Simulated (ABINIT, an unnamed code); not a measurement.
# MgF2 (Sellaite): changed settings of a GW run in ABINIT

Aim: change inputs of a GW run on MgF2 (Sellaite) and see what moves.

Program: ABINIT 10.8.3. Level of theory: PBEsol and many-body steps on it, plane waves. Results are calculated unless marked as measured.

This is a report of a sequence of runs, with most program output left out.

## (1) Starting point

It takes space group P4_2/mnm (No. 136, tetragonal). Conventional cell: a = 4.625 Å, b = 4.625 Å, c = 3.052 Å, α = 90.00°, β = 90.00°, γ = 90.00°. Mg has 6 F at 1.98 to 2.00 Å nearest. Nearest to F lie 3 Mg at 1.98 to 2.00 Å. Farther neighbours and most contacts between anions are not listed.

The cell and positions come from the Crystallography Open Database and are kept as given unless a step says otherwise.

## (2) Screening, 2×2×4 mesh, 67 bands, screening to 114.3 eV

This step: ABINIT 10.8.3; RPA screening on PBEsol, plane waves, norm-conserving pseudopotentials.

The RPA dielectric matrix is built and inverted for each q.

Input file run.abi:

```
acell 3*1.0 Angstrom
rprim 
  4.625000000000 0.000000000000 0.000000000000
  0.000000000000 4.625000000000 0.000000000000
  0.000000000000 0.000000000000 3.052000000000
ntypat 2
znucl 12 9
natom 6
typat 1 1 2 2 2 2
xred 
  0.000000000000 0.000000000000 0.000000000000
  0.500000000000 0.500000000000 0.500000000000
  0.303000000000 0.303000000000 0.000000000000
  0.197000000000 0.803000000000 0.500000000000
  0.697000000000 0.697000000000 0.000000000000
  0.803000000000 0.197000000000 0.500000000000
pp_dirpath "pseudos"
pseudos "Mg.upf, F.upf"
ecut 38
ngkpt 2 2 4
nshiftk 1
shiftk 0 0 0
kptopt 1
chksymbreak 0
istwfk *1
occopt 1
irdwfk 1
optdriver 3
nband 67
ecuteps 4.2
inclvkb 2
awtr 1
symchi 1
indata_prefix "in"
outdata_prefix "out"
tmpdata_prefix "tmp"
```

The run is started by

```console
OMP_NUM_THREADS=1 mpirun -n 4 abinit run.abi > log
```

It took 37 s on 4 MPI ranks of Arm Neoverse N1, shared host; peak memory 1.1 GiB; 2.4 min of CPU time.

This step gave:

```
ε∞ with local fields, on this mesh, along the program's q direction : 1.949
the same without local fields                                       : 2.027
plasma frequency                                                    : 31.84 eV
plane waves in the screening matrix                                 : 181
```

Local fields lower ε∞ by 4 %. On a Γ-centred mesh this coarse the value itself is usually too large, while a short band sum pulls it down.

## (3) Base

The self-energy is evaluated for the states that the input lists, and the levels follow from it, in one-shot runs by the linearised quasiparticle equation.

This step: G0W0 on PBEsol, plane waves, norm-conserving pseudopotentials.

Edit run.abi of step 2 so:

```diff
@@ -27,8 +27,15 @@
 irdwfk 1
-optdriver 3
+optdriver 4
 nband 67
+gwcalctyp 0
+ecutsigx 38
+symsigma 1
+nkptgw 1
+kptgw 
+  0.0000000000 0.0000000000 0.0000000000
+bdgw 
+  22 27
 ecuteps 4.2
-inclvkb 2
-awtr 1
-symchi 1
+irdscr 1
+ppmodel 1
 indata_prefix "in"
```

The job ended after 6.7 s (4 MPI ranks; peak memory 0.81 GiB).

Numbers from this step:

```yaml
g0w0_gap_on_the_points_computed: 11.37 eV
starting_gap_on_the_mesh: 6.970 eV
k_of_the_valence_top: 0, 0, 0
k_of_the_conduction_bottom: 0, 0, 0
z_at_the_valence_top: 0.833
z_at_the_conduction_bottom: 0.9
least_direct_g0w0_gap_on_the_computed_points: 11.37 eV
```

The gap on the mesh goes from 6.97 eV to 11.37 eV, a correction of +4.40 eV.

## (4) No symmetry in the self-energy

Edit run.abi of step 3 so:

```diff
@@ -31,3 +31,3 @@
 ecutsigx 38
-symsigma 1
+symsigma 0
 nkptgw 1
```

Wall time 9.5 s (4 MPI ranks); peak memory 0.81 GiB.

Numbers from this step:

| Property | Result |
| --- | --- |
| G0W0 gap on the points computed | 11.37 eV |
| starting gap on the mesh | 6.970 eV |
| k of the valence top | 0, 0, 0 |
| k of the conduction bottom | 0, 0, 0 |
| Z at the valence top | 0.833 |
| Z at the conduction bottom | 0.9 |
| least direct G0W0 gap on the computed points | 11.37 eV |

Against G0W0 in ABINIT (2×2×4 mesh, 67 bands, screening to 114.3 eV, Godby-Needs plasmon pole), the gap moves by +0.000 eV.

## (5) Exchange cutoff of one hartree

Edit run.abi of step 4 so:

```diff
@@ -30,4 +30,4 @@
 gwcalctyp 0
-ecutsigx 38
-symsigma 0
+ecutsigx 1
+symsigma 1
 nkptgw 1
```

Run time: 3.4 s. Hardware: 4 MPI ranks; peak memory 0.63 GiB.

The run ended normally, though the input holds a fault or crude settings.

The fault put into this input: exchange cutoff of one hartree. It printed a gap of 5.53 eV, an artefact of the input.

## (6) The runs together

Times are wall times on 4 MPI ranks of Arm Neoverse N1, shared host, good to a factor of about two. A run's time includes the screening step that it read.

| run | mesh | bands | screening cutoff (eV) | DFT gap (eV) | gap on the mesh (eV) | direct (eV) | ε∞ used | time |
| --- | --- | --- | --- | --- | --- | --- | --- | --- |
| base | 2×2×4 | 67 | 114.3 | 6.970 | 11.370 | 11.370 | 1.95 | 43 s |
| no symmetry in the self-energy | 2×2×4 | 67 | 114.3 | 6.970 | 11.370 | 11.370 | 1.95 | 46 s |

## (7) Outcome

* base: 11.370 eV
* no symmetry in the self-energy: 11.370 eV
* known limits: not at the basis limit; coarse k mesh

No symmetry in the self-energy: no change against base (keys changed: symsigma). Bands and cutoff are finite, so the gap is not at the basis limit. The miss can reach some tenths of an eV and take either sign; the mesh is an error of its own. In the G0W0 runs levels were corrected at 1 k point alone, so a gap called «on the mesh» is the least over those, and an edge elsewhere would be missed. The 2×2×4 mesh is coarse for this cell, which bears on the long-range parts of exchange and screening.

[Paths, hosts, dates, memory and timing lines, banners, echoed tables and standing remarks are left out of the program output.]

[Logs are printed without paths, hosts, clocks, repeated set-up lines and the standing remarks that a program may print on its own settings, such as how far it seeks lower states.]

[Runs of the session that timed out or met a known fault of the program may be left out.]

[Hosts, paths, dates, database ids (printed as entryN), source tags and the programs' standing remarks are cut or masked in the printed files.]

[G0W0 gaps are taken among the corrected bands and points alone; a level outside them can change the order at an edge.]

[Where the unnamed code stands beside ABINIT at settings called matched, ABINIT's density can come from a denser mesh and the files from another edition; pairs whose starting gaps differed by over 0.03 eV were left out, so agreement reads better than it is.]
